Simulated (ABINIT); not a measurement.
# Au (Gold): phonons and their coupling to the electrons, part 3 of 5

Aim: phonons of metallic Au (Gold) and how strongly they couple to the electrons.

ABINIT 10.8.3; DFT PBE, scalar-relativistic, plane waves, PseudoDojo norm-conserving pseudopotentials.

So far. Step 3 (Relaxation): The volume changes by +6.4 % in this run and stands +6.4 % from the first cell. Step 4 (Ground state): The cell stands at -1.6 GPa: the relaxation ran with a smoothed and higher cutoff, and the difference is a stress of the finite basis. The relaxed cell has a = 4.155 Å (conventional setting).

The database entry behind the starting cell differs from later determinations by our own check (0.1 to 0.3 % short, probably kX units), so it need not match the best structure at ambient conditions.

## 6. Phonons on a q mesh

Linear response treats each wavevector of the 4×4×4 mesh in the unit cell; the first-order potentials are kept for the electron-phonon matrix elements.

dfpt_q.abi reads:

```
ndtset 7

# wavevectors
qpt1 0.25 0.0 0.0
qpt2 0.5 0.0 0.0
qpt3 0.25 0.25 0.0
qpt4 0.5 0.25 0.0
qpt5 -0.25 0.25 0.0
qpt6 0.5 0.5 0.0
qpt7 -0.25 0.5 0.25

# displacements
getwfk_filepath "gso_WFK"
getwfq_filepath "gso_WFK"
kptopt 3
nqpt 1
rfphon 1
rfatpol 1 1
rfdir 1 1 1
tolvrs 1.0d-10
prtwf 0
prtpot 1

# basis, mesh and filling
ecut 32.0
ngkpt 12 12 12
nshiftk 1
shiftk 0.0 0.0 0.0
istwfk *1
occopt 7
tsmear 0.01
nband 16
nstep 100
diemac 1000000.0
prtebands 0
prtgsr 0

# cell and atoms
acell 3*1.0 Angstrom
rprim 
    0.0 2.07764838 2.07764838
    2.07764838 0.0 2.07764838
    2.07764838 2.07764838 0.0
ntypat 1
znucl 79
natom 1
typat 1
xred 
    0.0 0.0 0.0
pp_dirpath "./pseudo"
pseudos "Au.upf"
```

The run is started by

```bash
$ OMP_NUM_THREADS=1 mpirun -n 4 abinit dfpt_q.abi > dfpt_q.log
```

Numbers of over 12 decimals in the logs are rounded to 6 here.

dfpt_q.abo, the main output file:

```text
[banners, grids, parts of the stress and lines that vanish by symmetry left out]
- input  file    -> dfpt_q.abi
- output file    -> dfpt_q.abo
- root for input  files -> dfpt_qi
[...]
DATASET    1 : space group Fm -3 m (#225); Bravais cF (face-center cubic)
[...]
nfft =       27000          nkpt =        1728
[...]
DATASET    2 : space group Fm -3 m (#225); Bravais cF (face-center cubic)
[...]
nfft =       27000          nkpt =        1728
[...]
DATASET    3 : space group Fm -3 m (#225); Bravais cF (face-center cubic)
[...]
nfft =       27000          nkpt =        1728
[...]
DATASET    4 : space group Fm -3 m (#225); Bravais cF (face-center cubic)
[...]
nfft =       27000          nkpt =        1728
[...]
DATASET    5 : space group Fm -3 m (#225); Bravais cF (face-center cubic)
[...]
nfft =       27000          nkpt =        1728
[...]
DATASET    6 : space group Fm -3 m (#225); Bravais cF (face-center cubic)
[...]
nfft =       27000          nkpt =        1728
[...]
DATASET    7 : space group Fm -3 m (#225); Bravais cF (face-center cubic)
[...]
nfft =       27000          nkpt =        1728
[...]
== DATASET  1 ==================================================================
[...]
cutoff_energies: {ecut:  32.0, pawecutdg:  -1.0, }
[...]
Perturbation : displacement of atom   1   along direction   1
[...]
-ETOT  1   2.645774     -4.614E+03 8.894E+00 7.908E+03
 ETOT  2   1.593371     -1.052E+00 1.983E-02 2.892E+03
 ETOT  3   1.469802     -1.236E-01 3.702E-04 3.479E+02
 ETOT  4   1.445951     -2.385E-02 1.255E-05 3.376E+00
 ETOT  5   1.445577     -3.739E-04 4.866E-07 8.024E-02
[...]
At SCF step   13       vres2   =  8.76E-13 < tolvrs=  1.00E-10 =>converged.
[...]
Perturbation : displacement of atom   1   along direction   2
[...]
-ETOT  1   1.236787     -3.898E+03 8.882E+00 4.666E+02
[...]
At SCF step   10       vres2   =  4.90E-12 < tolvrs=  1.00E-10 =>converged.
[...]
Phonon wavevector (reduced coordinates) :  0.25000  0.00000  0.00000
 Phonon energies in Hartree :
[...]
Phonon frequencies in cm-1    :
-  3.364697E+01  3.364697E+01  9.417123E+01
[...]
== DATASET  2 ==================================================================
[...]
cutoff_energies: {ecut:  32.0, pawecutdg:  -1.0, }
[...]
Perturbation : displacement of atom   1   along direction   1
[...]
-ETOT  1   4.052724     -4.586E+03 8.913E+00 6.089E+02
[...]
At SCF step   11       vres2   =  5.79E-12 < tolvrs=  1.00E-10 =>converged.
[...]
Perturbation : displacement of atom   1   along direction   2
[...]
-ETOT  1   1.624782     -3.924E+03 8.889E+00 4.391E+02
[...]
At SCF step   10       vres2   =  4.89E-11 < tolvrs=  1.00E-10 =>converged.
[...]
Phonon wavevector (reduced coordinates) :  0.50000  0.00000  0.00000
 Phonon energies in Hartree :
[...]
Phonon frequencies in cm-1    :
-  5.382229E+01  5.382229E+01  1.386233E+02
[...]
== DATASET  3 ==================================================================
[...]
cutoff_energies: {ecut:  32.0, pawecutdg:  -1.0, }
[...]
Perturbation : displacement of atom   1   along direction   1
[...]
-ETOT  1   2.697834     -4.403E+03 8.891E+00 7.797E+03
[...]
Phonon wavevector (reduced coordinates) :  0.25000  0.25000  0.00000
 Phonon energies in Hartree :
[...]
Phonon frequencies in cm-1    :
-  4.894851E+01  4.894851E+01  9.910055E+01
[...]
== DATASET  4 ==================================================================
[...]
cutoff_energies: {ecut:  32.0, pawecutdg:  -1.0, }
[...]
Perturbation : displacement of atom   1   along direction   1
[...]
-ETOT  1   3.743198     -4.484E+03 8.908E+00 7.472E+02
[...]
Perturbation : displacement of atom   1   along direction   2
[...]
-ETOT  1   2.367802     -4.144E+03 8.896E+00 6.249E+02
[...]
Perturbation : displacement of atom   1   along direction   3
[...]
-ETOT  1   1.843706     -3.989E+03 8.896E+00 4.546E+02
[...]
Phonon wavevector (reduced coordinates) :  0.50000  0.25000  0.00000
 Phonon energies in Hartree :
[...]
Phonon frequencies in cm-1    :
-  6.284488E+01  7.577321E+01  1.234415E+02
[...]
== DATASET  5 ==================================================================
[...]
cutoff_energies: {ecut:  32.0, pawecutdg:  -1.0, }
[...]
Perturbation : displacement of atom   1   along direction   1
[...]
-ETOT  1   2.515305     -4.225E+03 8.899E+00 9.054E+02
[...]
Perturbation : displacement of atom   1   along direction   3
[...]
-ETOT  1   1.515940     -3.926E+03 8.888E+00 4.479E+02
[...]
Phonon wavevector (reduced coordinates) : -0.25000  0.25000  0.00000
 Phonon energies in Hartree :
[...]
Phonon frequencies in cm-1    :
-  4.926124E+01  7.692403E+01  1.152698E+02
[...]
== DATASET  6 ==================================================================
[...]
cutoff_energies: {ecut:  32.0, pawecutdg:  -1.0, }
[...]
Perturbation : displacement of atom   1   along direction   1
[...]
-ETOT  1   3.595093     -4.354E+03 8.905E+00 3.934E+02
[...]
Phonon wavevector (reduced coordinates) :  0.50000  0.50000  0.00000
 Phonon energies in Hartree :
[...]
Phonon frequencies in cm-1    :
-  7.660803E+01  7.660803E+01  1.338662E+02
[...]
== DATASET  7 ==================================================================
[...]
cutoff_energies: {ecut:  32.0, pawecutdg:  -1.0, }
[...]
Perturbation : displacement of atom   1   along direction   1
[...]
-ETOT  1   2.713024     -4.219E+03 8.905E+00 3.917E+02
[...]
At SCF step   10       vres2   =  4.06E-11 < tolvrs=  1.00E-10 =>converged.
[...]
Perturbation : displacement of atom   1   along direction   2
[...]
-ETOT  1   3.322038     -4.327E+03 8.905E+00 3.336E+02
[...]
ETOT  9   2.490791     -2.092E-11 1.009E-13 3.033E-10
 ETOT 10   2.490791      2.547E-11 1.062E-15 7.542E-12
 At SCF step   10       vres2   =  7.54E-12 < tolvrs=  1.00E-10 =>converged.
[...]
Phonon wavevector (reduced coordinates) : -0.25000  0.50000  0.25000
 Phonon energies in Hartree :
[...]
Phonon frequencies in cm-1    :
-  7.274496E+01  1.041091E+02  1.041091E+02
[...]
fcart7     0.0000000000E+00  0.0000000000E+00  0.0000000000E+00
       
================================================================================
```

Run time: 54 min. Hardware: 4 MPI ranks of Arm Neoverse V1, shared host.

Numbers from this step:

| Item | Value |
| --- | --- |
| lowest mode on the q mesh (acoustic ones at the zone centre apart) | 33.65 cm⁻¹ |

Frequencies (cm⁻¹) before the sum rule at the irreducible wavevectors but Γ, which is solved apart; negative means imaginary. Frequencies by wavevector:

| q (fractions) | star | mode 1 | mode 2 | mode 3 |
| --- | --- | --- | --- | --- |
| 0.25 0 0 | 8 | 33.65 | 33.65 | 94.17 |
| 0.5 0 0 | 4 | 53.82 | 53.82 | 138.6 |
| 0.25 0.25 0 | 6 | 48.95 | 48.95 | 99.1 |
| 0.5 0.25 0 | 24 | 62.84 | 75.77 | 123.4 |
| -0.25 0.25 0 | 12 | 49.26 | 76.92 | 115.3 |
| 0.5 0.5 0 | 3 | 76.61 | 76.61 | 133.9 |
| -0.25 0.5 0.25 | 6 | 72.74 | 104.1 | 104.1 |

## 7. Interpolated phonon bands

anaddb transforms the dynamical matrices to force constants and back along the path; points of the mesh come back as solved, but for the sum rule and, in polar crystals, the LO-TO term at Γ; the rest is interpolation.

anaddb.abi reads:

```
ddb_filepath "all_DDB"
output_file "anaddb.abo"
outdata_prefix "anaddb"
ifcflag 1
ngqpt 4 4 4
nqshft 1
q1shft 0.0 0.0 0.0
asr 1
chneut 0
dipdip 0
dipquad 0
quadquad 0
enunit 0
eivec 0
nph1l 62
qph1l 
    0.0 0.0 0.0 1.0
    0.05 0.0 0.05 1.0
    0.1 0.0 0.1 1.0
    0.15 0.0 0.15 1.0
    0.2 0.0 0.2 1.0
    0.25 0.0 0.25 1.0
    0.3 0.0 0.3 1.0
    0.35 0.0 0.35 1.0
    0.4 0.0 0.4 1.0
    0.45 0.0 0.45 1.0
    0.5 0.0 0.5 1.0
    0.5125 0.025 0.5125 1.0
    0.525 0.05 0.525 1.0
    0.5375 0.075 0.5375 1.0
    0.55 0.1 0.55 1.0
    0.5625 0.125 0.5625 1.0
    0.575 0.15 0.575 1.0
    0.5875 0.175 0.5875 1.0
    0.6 0.2 0.6 1.0
    0.6125 0.225 0.6125 1.0
    0.625 0.25 0.625 1.0
    0.375 0.375 0.75 1.0
    0.3375 0.3375 0.675 1.0
    0.3 0.3 0.6 1.0
    0.2625 0.2625 0.525 1.0
    0.225 0.225 0.45 1.0
    0.1875 0.1875 0.375 1.0
    0.15 0.15 0.3 1.0
    0.1125 0.1125 0.225 1.0
    0.075 0.075 0.15 1.0
    0.0375 0.0375 0.075 1.0
    0.0 0.0 0.0 1.0
    0.05 0.05 0.05 1.0
    0.1 0.1 0.1 1.0
    0.15 0.15 0.15 1.0
    0.2 0.2 0.2 1.0
    0.25 0.25 0.25 1.0
    0.3 0.3 0.3 1.0
    0.35 0.35 0.35 1.0
    0.4 0.4 0.4 1.0
    0.45 0.45 0.45 1.0
    0.5 0.5 0.5 1.0
    0.5 0.475 0.525 1.0
    0.5 0.45 0.55 1.0
    0.5 0.425 0.575 1.0
    0.5 0.4 0.6 1.0
    0.5 0.375 0.625 1.0
    0.5 0.35 0.65 1.0
    0.5 0.325 0.675 1.0
    0.5 0.3 0.7 1.0
    0.5 0.275 0.725 1.0
    0.5 0.25 0.75 1.0
    0.5 0.225 0.725 1.0
    0.5 0.2 0.7 1.0
    0.5 0.175 0.675 1.0
    0.5 0.15 0.65 1.0
    0.5 0.125 0.625 1.0
    0.5 0.1 0.6 1.0
    0.5 0.075 0.575 1.0
    0.5 0.05 0.55 1.0
    0.5 0.025 0.525 1.0
    0.5 0.0 0.5 1.0
```

mrgddb.in reads:

```
all_DDB
merged
8
dfpt_gammao_DDB
dfpt_qo_DS1_DDB
dfpt_qo_DS2_DDB
dfpt_qo_DS3_DDB
dfpt_qo_DS4_DDB
dfpt_qo_DS5_DDB
dfpt_qo_DS6_DDB
dfpt_qo_DS7_DDB
```

The run is started by

```bash
$ mrgddb < mrgddb.in > mrgddb.log
$ OMP_NUM_THREADS=1 anaddb anaddb.abi > anaddb.log
```

anaddb.abo, the main output file:

```text
[banners, grids, parts of the stress and lines that vanish by symmetry left out]
-outvars_anaddb: echo values of input variables ----------------------

 Flags :
[...]
Phonon wavevector (reduced coordinates) :  0.00000  0.00000  0.00000
 Phonon energies in Hartree :
[...]
Phonon frequencies in cm-1    :
-  0.000000E+00  0.000000E+00  0.000000E+00
[...]
Phonon wavevector (reduced coordinates) :  0.05000  0.00000  0.05000
 Phonon energies in Hartree :
[...]
Phonon frequencies in cm-1    :
-  8.572851E+00  8.572851E+00  2.234689E+01
[...]
Phonon wavevector (reduced coordinates) :  0.10000  0.00000  0.10000
 Phonon energies in Hartree :
[...]
Phonon frequencies in cm-1    :
-  1.795765E+01  1.795765E+01  4.414263E+01
[...]
Phonon wavevector (reduced coordinates) :  0.15000  0.00000  0.15000
 Phonon energies in Hartree :
[...]
Phonon frequencies in cm-1    :
-  2.824017E+01  2.824017E+01  6.469937E+01
[...]
Phonon wavevector (reduced coordinates) :  0.20000  0.00000  0.20000
 Phonon energies in Hartree :
[...]
Phonon frequencies in cm-1    :
-  3.881430E+01  3.881430E+01  8.323285E+01
  Phonon wavevector (reduced coordinates) :  0.25000  0.00000  0.25000
 Phonon energies in Hartree :
[...]
Phonon frequencies in cm-1    :
-  4.889092E+01  4.889092E+01  9.907212E+01
  Phonon wavevector (reduced coordinates) :  0.30000  0.00000  0.30000
 Phonon energies in Hartree :
[...]
Phonon frequencies in cm-1    :
-  5.789375E+01  5.789375E+01  1.118625E+02
  Phonon wavevector (reduced coordinates) :  0.35000  0.00000  0.35000
 Phonon energies in Hartree :
[...]
Phonon frequencies in cm-1    :
-  6.549540E+01  6.549540E+01  1.215903E+02
  Phonon wavevector (reduced coordinates) :  0.40000  0.00000  0.40000
 Phonon energies in Hartree :
[...]
Phonon frequencies in cm-1    :
-  7.140863E+01  7.140863E+01  1.284186E+02
  Phonon wavevector (reduced coordinates) :  0.45000  0.00000  0.45000
 Phonon energies in Hartree :
[...]
Phonon frequencies in cm-1    :
-  7.523638E+01  7.523638E+01  1.324886E+02
  Phonon wavevector (reduced coordinates) :  0.50000  0.00000  0.50000
 Phonon energies in Hartree :
[...]
Phonon frequencies in cm-1    :
-  7.657124E+01  7.657124E+01  1.338452E+02
  Phonon wavevector (reduced coordinates) :  0.51250  0.02500  0.51250
 Phonon energies in Hartree :
[...]
Phonon frequencies in cm-1    :
-  7.646796E+01  7.675962E+01  1.336523E+02
  Phonon wavevector (reduced coordinates) :  0.52500  0.05000  0.52500
 Phonon energies in Hartree :
[...]
Phonon frequencies in cm-1    :
-  7.616005E+01  7.732632E+01  1.330760E+02
  Phonon wavevector (reduced coordinates) :  0.53750  0.07500  0.53750
 Phonon energies in Hartree :
[...]
Phonon frequencies in cm-1    :
-  7.565324E+01  7.827492E+01  1.321230E+02
[...]
Phonon wavevector (reduced coordinates) :  0.50000  0.17500  0.67500
 Phonon energies in Hartree :
[...]
Phonon frequencies in cm-1    :
-  7.335320E+01  9.099532E+01  1.173557E+02
  Phonon wavevector (reduced coordinates) :  0.50000  0.15000  0.65000
 Phonon energies in Hartree :
[...]
Phonon frequencies in cm-1    :
-  7.383621E+01  8.724143E+01  1.213141E+02
  Phonon wavevector (reduced coordinates) :  0.50000  0.12500  0.62500
 Phonon energies in Hartree :
[...]
Phonon frequencies in cm-1    :
-  7.441350E+01  8.397942E+01  1.248790E+02
  Phonon wavevector (reduced coordinates) :  0.50000  0.10000  0.60000
 Phonon energies in Hartree :
[...]
Phonon frequencies in cm-1    :
-  7.503383E+01  8.128536E+01  1.279585E+02
  Phonon wavevector (reduced coordinates) :  0.50000  0.07500  0.57500
 Phonon energies in Hartree :
[...]
Phonon frequencies in cm-1    :
-  7.562951E+01  7.919940E+01  1.304649E+02
  Phonon wavevector (reduced coordinates) :  0.50000  0.05000  0.55000
 Phonon energies in Hartree :
[...]
Phonon frequencies in cm-1    :
-  7.612602E+01  7.772851E+01  1.323199E+02
  Phonon wavevector (reduced coordinates) :  0.50000  0.02500  0.52500
 Phonon energies in Hartree :
[...]
Phonon frequencies in cm-1    :
-  7.645570E+01  7.685856E+01  1.334603E+02
  Phonon wavevector (reduced coordinates) :  0.50000  0.00000  0.50000
 Phonon energies in Hartree :
[...]
Phonon frequencies in cm-1    :
-  7.657124E+01  7.657124E+01  1.338452E+02
-
```

The job ended after 0.53 s (1 thread).

Read from the output:

```
lowest frequency on the path : 0 cm⁻¹
```

Anaddb. Phonon branches along the path, in cm⁻¹:

| point | branch 1 | branch 2 | branch 3 |
| --- | --- | --- | --- |
| Γ | 0 | 0 | 0 |
| halfway | 49 | 49 | 99 |
| X | 77 | 77 | 134 |
| halfway | 74 | 81 | 129 |
| U | 68 | 95 | 116 |
| jump to K | 68 | 95 | 116 |
| halfway | 38 | 55 | 104 |
| Γ | 0 | 0 | 0 |
| halfway | 34 | 34 | 94 |
| L | 54 | 54 | 139 |
| halfway | 59 | 79 | 124 |
| W | 73 | 104 | 104 |
| halfway | 74 | 84 | 125 |
| X | 77 | 77 | 134 |

The phonon branches as a text plot (rows in cm⁻¹):

```
    136 |            **                         *****           *
    130 |         ***  *                       *     *        **
    124 |        *      *                     *       *      *
    118 |                **                            *    *
    113 |       *           ****                        *
    107 |                  *    *            *           ***
    101 |      *                                         * *
     95 |                 * *               *           *
     90 |                *       *                          **
     84 |    **        **    **                        *      *
     78 |           ***                    *          *        **
     72 |         **   **         **                 *   ******
     66 |   *    *       **    *                    *   *
     61 |       *          *              *        *  **
     55 |                   *   *               ******
     49 |      *             **     *          *
     43 |  *                   * *            *
     38 |    **                 *        *   *
     32 |                        ***        *
     26 |   *                        *     *
     20 | **                      ***   * *
     14 |                           *    *
      9 | *                          *  *
      3 |*                            **
         Γ           X  U|K            Γ         L        W     X
```

All branches are real along the path.

## 8. Density of states

Sums over the zone need many more wavevectors than were solved, so the interpolation is sampled on a dense mesh.

anaddb.abi reads:

```
ddb_filepath "all_DDB"
output_file "anaddb.abo"
outdata_prefix "anaddb"
ifcflag 1
ngqpt 4 4 4
nqshft 1
q1shft 0.0 0.0 0.0
asr 1
chneut 0
dipdip 0
dipquad 0
quadquad 0
prtdos 2
ng2qpt 19 19 19
dosdeltae 4.5563e-06
ntemper 11
temperinc 100.0
tempermin 0.0
```

The run is started by

```bash
$ OMP_NUM_THREADS=1 anaddb anaddb.abi > anaddb.log
```

anaddb.abo, the main output file:

```text
[banners, grids, parts of the stress and lines that vanish by symmetry left out]
-outvars_anaddb: echo values of input variables ----------------------

 Flags :
     ifcflag         1
 Miscellaneous information :
         asr         1
      chneut         0
 Interatomic Force Constants Inputs :
      dipdip         0
     dipquad         0
    quadquad         0
      ifcana         0
      ifcout         0
 Description of grid 1 :
        brav         1
       ngqpt         4         4         4
      nqshft         1
      q1shft
                     0.00000000E+00  0.00000000E+00  0.00000000E+00
 Phonon DOS information :
   dosdeltae  4.55630000E-06
    dossmear  4.55633525E-06
 Description of grid 2 (Fourier interp. or BZ sampling):
      ng2qpt        19        19        19
      ngrids         4
      q2shft         0.00000000E+00  0.00000000E+00  0.00000000E+00

================================================================================

 read the DDB information and perform some checks

  ==== Info on the Cryst% object ====
 Real(R)+Recip(G) space primitive vectors, cartesian coordinates (Bohr,Bohr^-1):
 R(1)=  0.0000000  3.9261864  3.9261864  G(1)= -0.1273500  0.1273500  0.1273500
 R(2)=  3.9261864  0.0000000  3.9261864  G(2)=  0.1273500 -0.1273500  0.1273500
 R(3)=  3.9261864  3.9261864  0.0000000  G(3)=  0.1273500  0.1273500 -0.1273500
 Unit cell volume ucvol=  1.2104386E+02 bohr^3
 Angles (23,13,12)=  6.00000000E+01  6.00000000E+01  6.00000000E+01 degrees
 Time-reversal symmetry is present
 Reduced atomic positions [iatom, xred, symbol]:
    1)    0.0000000  0.0000000  0.0000000  Au

 DDB file with 8 blocks has been read.

================================================================================

 Calculation of the interatomic forces

       Homogeneous q point set in the B.Z.
 Grid q points  :       64
  1)   0.00000000E+00  0.00000000E+00  0.00000000E+00
  2)   2.50000000E-01  0.00000000E+00  0.00000000E+00
  3)   5.00000000E-01  0.00000000E+00  0.00000000E+00
  4)  -2.50000000E-01  0.00000000E+00  0.00000000E+00
  5)   0.00000000E+00  2.50000000E-01  0.00000000E+00
  6)   2.50000000E-01  2.50000000E-01  0.00000000E+00
  7)   5.00000000E-01  2.50000000E-01  0.00000000E+00
  8)  -2.50000000E-01  2.50000000E-01  0.00000000E+00
  9)   0.00000000E+00  5.00000000E-01  0.00000000E+00
 10)   2.50000000E-01  5.00000000E-01  0.00000000E+00
 11)   5.00000000E-01  5.00000000E-01  0.00000000E+00
 12)  -2.50000000E-01  5.00000000E-01  0.00000000E+00
 13)   0.00000000E+00 -2.50000000E-01  0.00000000E+00
 14)   2.50000000E-01 -2.50000000E-01  0.00000000E+00
[...]
58)   2.50000000E-01  5.00000000E-01 -2.50000000E-01
 59)   5.00000000E-01  5.00000000E-01 -2.50000000E-01
 60)  -2.50000000E-01  5.00000000E-01 -2.50000000E-01
 61)   0.00000000E+00 -2.50000000E-01 -2.50000000E-01
 62)   2.50000000E-01 -2.50000000E-01 -2.50000000E-01
 63)   5.00000000E-01 -2.50000000E-01 -2.50000000E-01
 64)  -2.50000000E-01 -2.50000000E-01 -2.50000000E-01

 The interatomic forces have been obtained

================================================================================

 Calculation of phonon density of states

 Average speed of sound partial sums:     0.7307571012E-03 (at units)
-                                   =           1.5987 [km/s]

 Debye frequency from partial sums:     0.5758054762E-03 (Ha)
-                                 =     0.3788618033E+01 (THz)
-Debye temperature from partial sums:     0.1818249885E+03 (K)

 Average speed of sound:     0.5964137234E-03 (at units)
-                      =           1.3048 [km/s]

 Debye frequency from DOS:     0.4699486155E-03 (Ha)
-                        =     0.3092113349E+01 (THz)
-Debye temperature from DOS:     0.1483980357E+03 (K)

-
```

It took 0.62 s on 1 thread.

This step gave:

| Item | Value |
| --- | --- |
| share of modes beyond 3i cm⁻¹ on the dense interpolated mesh | 0 |
| zero-point energy per atom | 14.75 meV |
| heat capacity at 300 K | 24.60 J/(mol atoms K) |
| vibrational entropy at 300 K | 51.29 J/(mol atoms K) |

The phonon density of states has structure finer than the step of the table below, so its rows give means over 10 cm⁻¹, whole bins alone (the curve runs from -30 to 169 cm⁻¹). Peaks (cm⁻¹: height): 54.0: 0.0579, 122.0: 0.0532.

Tetrahedra. The phonon density of states by wavenumber; means over each step:

| wavenumber (cm⁻¹) | phonon density of states (1/cm⁻¹/cell) |
| --- | --- |
| -10 | 0 |
| 0 | 2.4e-5 |
| 10 | 0.00118 |
| 20 | 0.00438 |
| 30 | 0.00925 |
| 40 | 0.0172 |
| 50 | 0.0363 |
| 60 | 0.0506 |
| 70 | 0.0423 |
| 80 | 0.0238 |
| 90 | 0.0191 |
| 100 | 0.0111 |
| 110 | 0.0195 |
| 120 | 0.0468 |
| 130 | 0.0174 |
| 140 | 0.00101 |
| 150 | 0 |

Harmonic thermodynamic functions per atom, summed over the density of states scaled to three modes an atom; melting is ignored. Thermodynamic functions:

| T (K) | F_vib (meV/atom) | S (J/mol-atom/K) | C_V (J/mol-atom/K) |
| --- | --- | --- | --- |
| 0 | 14.75 | 0 | 0 |
| 50 | 12.6 | 11.55 | 16.4 |
| 100 | 2.84 | 25.19 | 22.16 |
| 200 | -32.5 | 41.39 | 24.19 |
| 300 | -80.86 | 51.29 | 24.6 |
| 400 | -137.9 | 58.39 | 24.75 |
| 500 | -201.4 | 63.93 | 24.82 |
| 600 | -270 | 68.45 | 24.86 |
| 700 | -343 | 72.29 | 24.88 |
| 800 | -419.7 | 75.61 | 24.89 |
| 900 | -499.6 | 78.54 | 24.91 |
| 1000 | -582.4 | 81.17 | 24.91 |

At 300 K the heat capacity has reached 99 % of the Dulong-Petit value.

(Part 3 of 5 ends here.)

[Host names and launcher messages were left out of these logs when they were recorded.]

[Logs are printed without paths, hosts, clocks, repeated set-up lines and the standing remarks that a program may print on its own settings, such as how far it seeks lower states.]

[Hosts, paths, dates, database ids (printed as entryN), source tags and the programs' standing remarks are cut or masked in the printed files.]
